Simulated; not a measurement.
**Rh_Be (+2) in a 120-atom cell of Be3N2 (P6_3/mmc)**

Wanted: the geometry of Rh_Be at charge +2 in Be3N2 (P6_3/mmc), and the states that it brings. We take a cell of 120 host atoms with 1 Be taken out and 1 Rh put in.

Program: an electronic-structure code. Level of theory: plane-wave PAW DFT, PBEsol; relaxation and single points of a defect supercell at fixed charge in a uniform background. Results are calculated unless marked as measured.

## Step 1: The starting structure

The cell holds 120 atoms: 71 Be, 48 N and 1 Rh. Its edges and angles: a = 9.829 Å, b = 9.829 Å, c = 9.710 Å, α = 90.0°, β = 90.0°, γ = 120.0°. It derives from Be3N2 (space group P6_3/mmc). Nearest the centre at fractional (0.500, 0.500, 0.750): Rh106 at 0.00 Å, N118 at 1.64 Å, N119 at 1.64 Å, N30 at 1.64 Å, Be94 at 2.34 Å, Be97 at 2.34 Å, Be9 at 2.34 Å, Be6 at 2.34 Å. The cell carries charge +2.

Known beforehand: the electronic dielectric constant, (4.54, 4.54, 5.47), and the static one, (11.71, 11.71, 32.82), computed on the host (DFPT, PBEsol).

The cell's shortest repeat is 9.7 Å.

Spin is on, and the cell's moment is fixed at 3 μB.

## Step 2: Relaxing the atoms, PBEsol

Random displacements of about 0.05 Å break the site symmetry at the start, so that the relaxation can reach a distorted minimum if there is one. Forces are taken at one point at (¼, ¼, ¼). The cell holds 2 electrons fewer than the neutral one, with a uniform background that keeps it neutral on the whole. The moment is locked at 3 μB to get this spin state; other moments, where tried, are runs of their own.

File qp2_M3.relax/input.yaml:

```yaml
crystal:
  lattice:
    - [8.51188336, 4.91433815, 0.0]
    - [-8.51188336, 4.91433815, 0.0]
    - [0.0, 0.0, 9.71005664]
  atoms:
    - { symbol: Be, position: [0.0, 0.33333333, 0.07824696] }
    - { symbol: Be, position: [0.16666667, 0.16666667, 0.07824696] }
    - { symbol: Be, position: [0.33333333, 0.0, 0.07824696] }
    - { symbol: Be, position: [0.0, 0.16666667, 0.57824696] }
    - { symbol: Be, position: [0.16666667, 0.0, 0.57824696] }
    - { symbol: Be, position: [0.33333333, 0.33333333, 0.57824696] }
    - { symbol: Be, position: [0.0, 0.16666667, 0.92175304] }
    - { symbol: Be, position: [0.16666667, 0.0, 0.92175304] }
    - { symbol: Be, position: [0.33333333, 0.33333333, 0.92175304] }
    - { symbol: Be, position: [0.0, 0.33333333, 0.42175304] }
    - { symbol: Be, position: [0.16666667, 0.16666667, 0.42175304] }
    - { symbol: Be, position: [0.33333333, 0.0, 0.42175304] }
    - { symbol: Be, position: [0.0, 0.0, 0.25] }
    - { symbol: Be, position: [0.16666667, 0.33333333, 0.25] }
    - { symbol: Be, position: [0.33333333, 0.16666667, 0.25] }
    - { symbol: Be, position: [0.0, 0.0, 0.75] }
    - { symbol: Be, position: [0.16666667, 0.33333333, 0.75] }
    - { symbol: Be, position: [0.33333333, 0.16666667, 0.75] }
    - { symbol: "N", position: [0.0, 0.0, 0.0] }
    - { symbol: "N", position: [0.16666667, 0.33333333, 0.0] }
    - { symbol: "N", position: [0.33333333, 0.16666667, 0.0] }
    - { symbol: "N", position: [0.0, 0.0, 0.5] }
    - { symbol: "N", position: [0.16666667, 0.33333333, 0.5] }
    - { symbol: "N", position: [0.33333333, 0.16666667, 0.5] }
    - { symbol: "N", position: [0.0, 0.33333333, 0.25] }
    - { symbol: "N", position: [0.16666667, 0.16666667, 0.25] }
    - { symbol: "N", position: [0.33333333, 0.0, 0.25] }
    - { symbol: "N", position: [0.0, 0.16666667, 0.75] }
    - { symbol: "N", position: [0.16666667, 0.0, 0.75] }
    - { symbol: "N", position: [0.33333333, 0.33333333, 0.75] }
    - { symbol: Be, position: [0.0, 0.83333333, 0.07824696] }
    - { symbol: Be, position: [0.16666667, 0.66666667, 0.07824696] }
    - { symbol: Be, position: [0.33333333, 0.5, 0.07824696] }
    - { symbol: Be, position: [0.0, 0.66666667, 0.57824696] }
    - { symbol: Be, position: [0.16666667, 0.5, 0.57824696] }
    - { symbol: Be, position: [0.33333333, 0.83333333, 0.57824696] }
    - { symbol: Be, position: [0.0, 0.66666667, 0.92175304] }
    - { symbol: Be, position: [0.16666667, 0.5, 0.92175304] }
    - { symbol: Be, position: [0.33333333, 0.83333333, 0.92175304] }
    - { symbol: Be, position: [0.0, 0.83333333, 0.42175304] }
    - { symbol: Be, position: [0.16666667, 0.66666667, 0.42175304] }
    - { symbol: Be, position: [0.33333333, 0.5, 0.42175304] }
    - { symbol: Be, position: [0.0, 0.5, 0.25] }
    - { symbol: Be, position: [0.16666667, 0.83333333, 0.25] }
    - { symbol: Be, position: [0.33333333, 0.66666667, 0.25] }
    - { symbol: Be, position: [0.0, 0.5, 0.75] }
    - { symbol: Be, position: [0.16666667, 0.83333333, 0.75] }
    - { symbol: Be, position: [0.33333333, 0.66666667, 0.75] }
    - { symbol: "N", position: [0.0, 0.5, 0.0] }
    - { symbol: "N", position: [0.16666667, 0.83333333, 0.0] }
    - { symbol: "N", position: [0.33333333, 0.66666667, 0.0] }
    - { symbol: "N", position: [0.0, 0.5, 0.5] }
    - { symbol: "N", position: [0.16666667, 0.83333333, 0.5] }
    - { symbol: "N", position: [0.33333333, 0.66666667, 0.5] }
    - { symbol: "N", position: [0.0, 0.83333333, 0.25] }
    - { symbol: "N", position: [0.16666667, 0.66666667, 0.25] }
    - { symbol: "N", position: [0.33333333, 0.5, 0.25] }
    - { symbol: "N", position: [0.0, 0.66666667, 0.75] }
    - { symbol: "N", position: [0.16666667, 0.5, 0.75] }
    - { symbol: "N", position: [0.33333333, 0.83333333, 0.75] }
    - { symbol: Be, position: [0.5, 0.33333333, 0.07824696] }
    - { symbol: Be, position: [0.66666667, 0.16666667, 0.07824696] }
    - { symbol: Be, position: [0.83333333, 0.0, 0.07824696] }
    - { symbol: Be, position: [0.5, 0.16666667, 0.57824696] }
    - { symbol: Be, position: [0.66666667, 0.0, 0.57824696] }
    - { symbol: Be, position: [0.83333333, 0.33333333, 0.57824696] }
    - { symbol: Be, position: [0.5, 0.16666667, 0.92175304] }
    - { symbol: Be, position: [0.66666667, 0.0, 0.92175304] }
    - { symbol: Be, position: [0.83333333, 0.33333333, 0.92175304] }
    - { symbol: Be, position: [0.5, 0.33333333, 0.42175304] }
    - { symbol: Be, position: [0.66666667, 0.16666667, 0.42175304] }
    - { symbol: Be, position: [0.83333333, 0.0, 0.42175304] }
    - { symbol: Be, position: [0.5, 0.0, 0.25] }
    - { symbol: Be, position: [0.66666667, 0.33333333, 0.25] }
    - { symbol: Be, position: [0.83333333, 0.16666667, 0.25] }
    - { symbol: Be, position: [0.5, 0.0, 0.75] }
    - { symbol: Be, position: [0.66666667, 0.33333333, 0.75] }
    - { symbol: Be, position: [0.83333333, 0.16666667, 0.75] }
    - { symbol: "N", position: [0.5, 0.0, 0.0] }
    - { symbol: "N", position: [0.66666667, 0.33333333, 0.0] }
    - { symbol: "N", position: [0.83333333, 0.16666667, 0.0] }
    - { symbol: "N", position: [0.5, 0.0, 0.5] }
    - { symbol: "N", position: [0.66666667, 0.33333333, 0.5] }
    - { symbol: "N", position: [0.83333333, 0.16666667, 0.5] }
    - { symbol: "N", position: [0.5, 0.33333333, 0.25] }
    - { symbol: "N", position: [0.66666667, 0.16666667, 0.25] }
    - { symbol: "N", position: [0.83333333, 0.0, 0.25] }
    - { symbol: "N", position: [0.5, 0.16666667, 0.75] }
    - { symbol: "N", position: [0.66666667, 0.0, 0.75] }
    - { symbol: "N", position: [0.83333333, 0.33333333, 0.75] }
    - { symbol: Be, position: [0.5, 0.83333333, 0.07824696] }
    - { symbol: Be, position: [0.66666667, 0.66666667, 0.07824696] }
    - { symbol: Be, position: [0.83333333, 0.5, 0.07824696] }
    - { symbol: Be, position: [0.5, 0.66666667, 0.57824696] }
    - { symbol: Be, position: [0.66666667, 0.5, 0.57824696] }
    - { symbol: Be, position: [0.83333333, 0.83333333, 0.57824696] }
    - { symbol: Be, position: [0.5, 0.66666667, 0.92175304] }
    - { symbol: Be, position: [0.66666667, 0.5, 0.92175304] }
    - { symbol: Be, position: [0.83333333, 0.83333333, 0.92175304] }
    - { symbol: Be, position: [0.5, 0.83333333, 0.42175304] }
    - { symbol: Be, position: [0.66666667, 0.66666667, 0.42175304] }
    - { symbol: Be, position: [0.83333333, 0.5, 0.42175304] }
    - { symbol: Be, position: [0.5, 0.5, 0.25] }
    - { symbol: Be, position: [0.66666667, 0.83333333, 0.25] }
    - { symbol: Be, position: [0.83333333, 0.66666667, 0.25] }
    - { symbol: Rh, position: [0.5, 0.5, 0.75], spin: 3.0 }
    - { symbol: Be, position: [0.66666667, 0.83333333, 0.75] }
    - { symbol: Be, position: [0.83333333, 0.66666667, 0.75] }
    - { symbol: "N", position: [0.5, 0.5, 0.0] }
    - { symbol: "N", position: [0.66666667, 0.83333333, 0.0] }
    - { symbol: "N", position: [0.83333333, 0.66666667, 0.0] }
    - { symbol: "N", position: [0.5, 0.5, 0.5] }
    - { symbol: "N", position: [0.66666667, 0.83333333, 0.5] }
    - { symbol: "N", position: [0.83333333, 0.66666667, 0.5] }
    - { symbol: "N", position: [0.5, 0.83333333, 0.25] }
    - { symbol: "N", position: [0.66666667, 0.66666667, 0.25] }
    - { symbol: "N", position: [0.83333333, 0.5, 0.25] }
    - { symbol: "N", position: [0.5, 0.66666667, 0.75] }
    - { symbol: "N", position: [0.66666667, 0.5, 0.75] }
    - { symbol: "N", position: [0.83333333, 0.83333333, 0.75] }
  host:
    repeats: [2, 2, 1]
    atoms:
      - { symbol: Be, position: [0.0, 0.66666667, 0.07824696] }
      - { symbol: Be, position: [0.33333333, 0.33333333, 0.07824696] }
      # ... 28 more atoms of the perfect host
total_charge: 2
basis:
  ecutwfc: 420
  xc_grid: 2
hamiltonian:
  xc: pbesol
kpoints:
  mp_grid: { grid: [1, 1, 1], shift: [0.25, 0.25, 0.25] }
magnetization:
  spin_polarized: true
  initial_magnetization: 3
  spin_locking: { lock_magnetization: hard }
scf:
  occupations: { method: fixed }
  max_iter: 80
output:
  forces: true
  charged_corrections:
    epsilon: [4.54, 4.54, 5.47]
    static_epsilon: [11.71, 11.71, 32.82]
    defect_position: [0.5, 0.5, 0.75]
relax:
  f_tol: 0.02
  max_steps: 80
  random_displacement: { amplitude: 0.05, seed: 7002 }
checkpoint:
  write: "../qp2_M3.relax.run"
  compress: false
  write_wavefunctions: true
  write_every: 100000
```

Started as:

```sh
dft run input.yaml --threads 8 --pin off --max-ram 22609MiB --backend cpu --events-out ev --progress --plain --runs-dir out
```

Numbers of over 12 decimals in the logs are rounded to 6 here.

The log of the run:

```text
[... repeated set-up lines and file paths are left out, and long positions are rounded to six places ...]
Engine: dft, aarch64-unknown-linux-gnu
Pseudopotentials: kind: paw
Pseudopotential: Be, paw, valence charge 2, recommended cutoff 420 eV (normal), Be.paw
Pseudopotential: N, paw, valence charge 5, recommended cutoff 420 eV (normal), N.paw
Pseudopotential: Rh, paw, valence charge 17, recommended cutoff 420 eV (normal), Rh.paw
Functional definition: PBEsol
  exchange = pbesol_x
  correlation = pbesol_c
Crystal: 120 atoms, lattice volume = 812.349 Å³
Basis set: ecut = 420 eV, 15933 PW (Γ), exchange–correlation on 144×144×144 points (8 copies of the dense FFT grid, shifted against one another)
Bands: 320, of which v1, the nominal top of the filled ones, is band 199 counted from 1 (198 counted from 0)
Symmetry: 1 space group operations
k-points: 1
Non-local potential: Be, projectors of the file, l = 0: 2, l = 1: 2, l = 2: 1
Non-local potential: N, projectors of the file, l = 0: 2, l = 1: 2, l = 2: 1
Non-local potential: Rh, projectors of the file, l = 0: 3, l = 1: 2, l = 2: 2, l = 3: 1
PAW form: soft (Blöchl's): semilocal exchange-correlation on the pseudo side does not see the compensation charge
PAW frozen core: Be, regenerated for the run's functional, and the local potential with it (the file was generated under x = pbe(κ = 0.804, μ = 0.219515), c = pbe(β = 0.066725))
PAW frozen core: N, regenerated for the run's functional, and the local potential with it (the file was generated under x = pbe(κ = 0.804, μ = 0.219515), c = pbe(β = 0.066725))
PAW frozen core: Rh, regenerated for the run's functional, and the local potential with it (the file was generated under x = pbe(κ = 0.804, μ = 0.219515), c = pbe(β = 0.066725))
PAW one-centre angular grid: Be, 110 points (default); XC on 64 Gauss nodes
PAW one-centre angular grid: N, 110 points (default); XC on 64 Gauss nodes
PAW one-centre angular grid: Rh, 590 points (default); XC on 64 Gauss nodes
Initial density: superposition of atomic densities (chi_scale 0.1, normalization cell, long waves kept (reshape's long-wave potential 0.23 eV rms))
Starting moments: Σ|m| = 3 μB on 1 of 120 sites
Initial wavefunctions: pseudopotential atomic-orbital guess
Functional: x = pbesol(κ = 0.804, μ = 0.123457), c = pbesol(β = 0.046)
SCF iter   1: F=—  HF=-31102.435108 eV  |F-HF|=—  |Δ(HF+E_count)|=         —  Δρ=6.57e-2 (↑6.57e-2 ↓6.34e-2)  dr2=1.46e2  dr2_m=1.58e0  M=3.000 μB ∫|m|=3.029 μB  β_m=0.30  ethr=3.10e-3  ⟨swp⟩=6.0  Hψ=2342  notcnv=0  defer=232
preconditioner: auto → Resta (q_TF=auto, 2.421 Å⁻¹)  ε∞=3.5  [insulator: Δε(μ)=0.086 eV  Ē_g=16.406 eV  n_scr=198 (ndim 8)  ℏωp=25.7 eV  f_vac=0.000  ε∞_Penn≈3.5]
spin=Collinear: Resta preconditioning applied to the charge; magnetization (m = ρ↑ − ρ↓) channel mixes plain (no charge-response kernel on spin).
SCF iter   2: F=—  HF=-31068.763049 eV  |F-HF|=—  |Δ(HF+E_count)|=    3.37e1  Δρ=3.50e-2 (↑3.39e-2 ↓3.50e-2)  dr2=3.78e1  dr2_m=1.18e0  M=3.000 μB ∫|m|=3.022 μB  β_m=0.44  ethr=3.10e-3  ⟨swp⟩=2.0  Hψ=1053  notcnv=0  defer=235
SCF iter   3: F=—  HF=-31058.994072 eV  |F-HF|=—  |Δ(HF+E_count)|=    9.77e0  Δρ=1.51e-2 (↑1.51e-2 ↓1.32e-2)  dr2=4.17e0  dr2_m=1.95e-1  M=3.000 μB ∫|m|=3.039 μB  β_m=0.55  ethr=3.10e-3  ⟨swp⟩=2.5  Hψ=1061  notcnv=0  defer=237
SCF iter   4: F=—  HF=-31058.840344 eV  |F-HF|=—  |Δ(HF+E_count)|=   1.54e-1  Δρ=1.71e-2 (↑5.11e-3 ↓1.71e-2)  dr2=5.28e0  dr2_m=4.52e-1  M=3.000 μB ∫|m|=3.050 μB  β_m=0.50  ethr=1.05e-3  ⟨swp⟩=3.0  Hψ=811  notcnv=0  defer=239
SCF iter   5: F=—  HF=-31058.592024 eV  |F-HF|=—  |Δ(HF+E_count)|=   2.48e-1  Δρ=6.60e-3 (↑2.70e-3 ↓6.60e-3)  dr2=1.16e0  dr2_m=4.74e-2  M=3.000 μB ∫|m|=3.079 μB  β_m=0.43  ethr=1.05e-3  ⟨swp⟩=2.5  Hψ=1058  notcnv=0  defer=237
SCF iter   6: F=—  HF=-31058.469725 eV  |F-HF|=—  |Δ(HF+E_count)|=   1.22e-1  Δρ=4.44e-3 (↑1.14e-3 ↓4.44e-3)  dr2=4.10e-1  dr2_m=2.82e-2  M=3.000 μB ∫|m|=3.078 μB  β_m=0.58  ethr=2.93e-4  ⟨swp⟩=2.0  Hψ=535  notcnv=0  defer=239
SCF iter   7: F=—  HF=-31058.428536 eV  |F-HF|=—  |Δ(HF+E_count)|=   4.12e-2  Δρ=1.93e-3 (↑5.33e-4 ↓1.93e-3)  dr2=5.70e-2  dr2_m=6.68e-3  M=3.000 μB ∫|m|=3.070 μB  β_m=0.70  ethr=1.03e-4  ⟨swp⟩=2.5  Hψ=683  notcnv=0  defer=239
SCF iter   8: F=—  HF=-31058.426621 eV  |F-HF|=—  |Δ(HF+E_count)|=   1.92e-3  Δρ=1.40e-3 (↑2.66e-4 ↓1.40e-3)  dr2=1.54e-2  dr2_m=3.29e-3  M=3.000 μB ∫|m|=3.068 μB  β_m=0.59  ethr=1.43e-5  ⟨swp⟩=2.5  Hψ=826  notcnv=0  defer=239
SCF iter   9: F=—  HF=-31058.425670 eV  |F-HF|=—  |Δ(HF+E_count)|=   9.52e-4  Δρ=4.56e-4 (↑1.43e-4 ↓4.56e-4)  dr2=2.91e-3  dr2_m=3.83e-4  M=3.000 μB ∫|m|=3.069 μB  β_m=0.67  ethr=3.88e-6  ⟨swp⟩=2.5  Hψ=799  notcnv=0  defer=239
SCF iter  10: F=—  HF=-31058.425442 eV  |F-HF|=—  |Δ(HF+E_count)|=   2.28e-4  Δρ=1.75e-4 (↑7.75e-5 ↓1.75e-4)  dr2=4.85e-4  dr2_m=6.26e-5  M=3.000 μB ∫|m|=3.070 μB  β_m=0.63  ethr=7.33e-7  ⟨swp⟩=2.0  Hψ=741  notcnv=0  defer=238
SCF iter  11: F=—  HF=-31058.425410 eV  |F-HF|=—  |Δ(HF+E_count)|=   3.18e-5  Δρ=4.51e-5 (↑4.51e-5 ↓3.75e-5)  dr2=2.31e-5  dr2_m=6.83e-6  M=3.000 μB ∫|m|=3.070 μB  β_m=0.71  ethr=1.22e-7  ⟨swp⟩=2.0  Hψ=745  notcnv=0  defer=238
[...]
relax step   5: F+E_penalty+E_count = -31065.36576090 eV  Δ(F+E_penalty+E_count) = +1.084e-1 eV  max|allowed force component| = 1.447e0 eV/Å  Δτ_max = 0.1437 Å  (9 SCF iters, dr2 threshold 8.21e-6 eV, rejected (line search))
relax step   6: F+E_penalty+E_count = -31065.46008812 eV  Δ(F+E_penalty+E_count) = +1.403e-2 eV  max|allowed force component| = 5.228e-1 eV/Å  Δτ_max = 0.0718 Å  (10 SCF iters, rejected (line search))
relax step   7: F+E_penalty+E_count = -31065.50888546 eV  Δ(F+E_penalty+E_count) = -3.477e-2 eV  max|allowed force component| = 6.395e-2 eV/Å  Δτ_max = 0.0336 Å  (10 SCF iters, accepted)
relax step   8: F+E_penalty+E_count = -31065.51019211 eV  Δ(F+E_penalty+E_count) = -1.307e-3 eV  max|allowed force component| = 6.730e-2 eV/Å  Δτ_max = 0.0056 Å  (8 SCF iters, accepted)
relax step   9: F+E_penalty+E_count = -31065.50525188 eV  Δ(F+E_penalty+E_count) = +4.940e-3 eV  max|allowed force component| = 1.939e-1 eV/Å  Δτ_max = 0.0166 Å  (8 SCF iters, rejected (line search))
[...]
relax step  10: F+E_penalty+E_count = -31065.51111639 eV  Δ(F+E_penalty+E_count) = -9.243e-4 eV  max|allowed force component| = 1.706e-2 eV/Å  Δτ_max = 0.0060 Å  (8 SCF iters, accepted)
NSCF: frozen V_eff on 1 k-points
the band table was solved once a step of the walk had ended and its energy, with any forces and stress, was formed, with the checks that follow a solve (3372 applications of the Hamiltonian). They found nothing against the state; [...]
SCF converged after 8 iterations
Stability checked in part: among states of this total moment the steps that led to this state did not find it unstable. No probe was made; neither looks for a lower state of another moment (fixed_total_moment; see scf.lower_state_search)
Magnetization: 3.0000 μB (200.0000 up, 197.0000 down)
Absolute magnetization: 3.0940 μB (∫|ρ↑−ρ↓|, with the PAW one-centre terms)
Spin contamination: 0.0052 ħ² per cell (⟨S²⟩ above its minimum at these occupations)
Per-site moments (μB) at R_I (Å): [(0.000572782, 0.682861), (2.2526285015985237e-5, 0.678407), (0.000359116, 0.684408), [... 117 left out ...]
Free energy (F): -31065.511116 eV
Harris-Foulkes:  -31065.511116 eV  (|F-HF|=1.94e-8)
Internal energy: -31065.511116 eV  (E = F + TS)
E sigma→0 (E₀):  -31065.511116 eV
Fermi energy:    8.723790 (↑ 9.065877, ↓ 8.013247) eV
--- Per-component energies (eV) ---
  E_band       = 439.454868
  E_kinetic    = 8502.535665
  E_local      = -12955.902667  (includes V_loc(G=0)·N_el)
  E_nonlocal   = 2873.939856
  E_hartree    = 4399.584210
  E_xc         = -4519.826219
  E_vxc        = -5468.922492  (∫ρ·V_xc dr)
  E_paw        = -13487.046550  (= ΣΔE_a)
  E_vpaw       = -1311.370596  (= ΣTr[D̂ρ^β])
  E_aug_tail   = 0.005374  (compensation charges beyond the density's cutoff)
  E_ewald      = -15881.102453
  E_core_change = 2.301668  (= ΣΔE_core)
  E_smearing   = -0.000000  (= −TS)
  E_closure    = -0.000000  (closes the sum)
  E_deformation_potential = 38.031850  (in the stress; not in F)
  Σ components = -31065.511116   (vs F -31065.511116, Δ=0.00e0)
--- Forces (eV/Å), atoms counted from 1 ---
  atom   1  Be     0.00287737     0.00066928    -0.00526573
  atom   2  Be    -0.00160330     0.00154386     0.00015784
  [... 3 atoms left out ...]
  atom   6  Be     0.00034804     0.00598961    -0.00463117
  [... 2 atoms left out ...]
  atom   9  Be    -0.00064922    -0.00342782    -0.00934374
  [... 20 atoms left out ...]
  atom  30  N      0.01120238    -0.01526916     0.00666516
  [... 63 atoms left out ...]
  atom  94  Be     0.00419510    -0.00214963    -0.00146296
  atom  95  Be    -0.00796735    -0.00495824     0.00170466
  [... 1 atom left out ...]
  atom  97  Be    -0.00259240     0.00080809    -0.00192135
  atom  98  Be    -0.00012612     0.00014819    -0.00615622
  [... 7 atoms left out ...]
  atom 106  Rh    -0.00893319     0.00758303     0.00514871
  [... 11 atoms left out ...]
  atom 118  N      0.01601354     0.01706419    -0.00308842
  atom 119  N      0.00982026     0.00622583     0.00161811
  [... 1 atom left out ...]
  max |Σ_I F_I| component: 9.25e-5 eV/Å
--- Charged-cell corrections in eV (Makov–Payne, q = +2.000 e, ε = [11.710, 11.710, 32.820]) ---
  F (periodic)     = -31065.511116  (uncorrected; the corrections below are reported, never added to it)
  E_corr1          = +0.497151  (monopole, q²α_M/2ε̄L, of the cell on which ε is isotropic)
  F Makov-Payne    = -31065.013965  (F + E_corr1; no measured alignment; for a localised charge, not one spread in a band: unchecked)
  no potential alignment in this run, which stands beside a crystal: run the host's input off dft write-host-input, and read the two finished runs by dft place-levels (neither reads a slab, a wire or a sheet, whose cell leaves a vacuum)
--- Band table (eV) ---
  k-point 0 ↑: bands = ["-71.3510", "-39.8918", "-39.1493", "-39.0252", [... 312 left out ...] "19.8243", "19.8450", "19.9134", "19.9572"]
  k-point 0 ↓: bands = ["-70.2685", "-38.7560", "-38.1358", "-37.8669", [... 312 left out ...] "19.8413", "19.8906", "19.9379", "19.9744"]
--- Relaxed structure (10 steps of the walk, 7 accepted, 0 SCFs on fresh bases) ---
  F+E_penalty+E_count = -31065.51111639 eV   max|allowed force component| = 1.706e-2 eV/Å
  atoms:
    - { symbol: Be, position: [0.000173, 0.332324, 0.079942] }
    - { symbol: Be, position: [0.160788, 0.161610, 0.080999] }
    [... 3 atoms left out ...]
    - { symbol: Be, position: [0.319106, 0.322583, 0.569581] }
    [... 2 atoms left out ...]
    - { symbol: Be, position: [0.320114, 0.322577, 0.931325] }
    [... 20 atoms left out ...]
    - { symbol: N, position: [0.297169, 0.307032, 0.750216] }
    [... 63 atoms left out ...]
    - { symbol: Be, position: [0.499070, 0.673916, 0.575742] }
    - { symbol: Be, position: [0.680650, 0.502802, 0.569017] }
    [... 1 atom left out ...]
    - { symbol: Be, position: [0.500414, 0.674892, 0.925304] }
    - { symbol: Be, position: [0.679603, 0.502743, 0.931540] }
    [... 7 atoms left out ...]
    - { symbol: Rh, position: [0.500616, 0.478059, 0.750116] }
    [... 11 atoms left out ...]
    - { symbol: N, position: [0.499517, 0.678930, 0.750628] }
    - { symbol: N, position: [0.703452, 0.509419, 0.750031] }
    [... 1 atom left out ...]
```

Wall time 3.8 min (8 threads of Arm Neoverse V2, shared host); peak memory 3.1 GiB.

(Part 1 of 2 ends here.)

[Logs are printed without paths, hosts, clocks, repeated set-up lines and the standing remarks that a program may print on its own settings, such as how far it seeks lower states.]

[Hosts, paths, dates, database ids (printed as entryN), source tags and the programs' standing remarks are cut or masked in the printed files.]

[A defect's name tells the site on which it was built; relaxed atoms can leave that site.]

[For some hosts the program warned that the k-mesh of the response run may be too coarse for force constants and the static dielectric constant; such warnings are not shown here.]
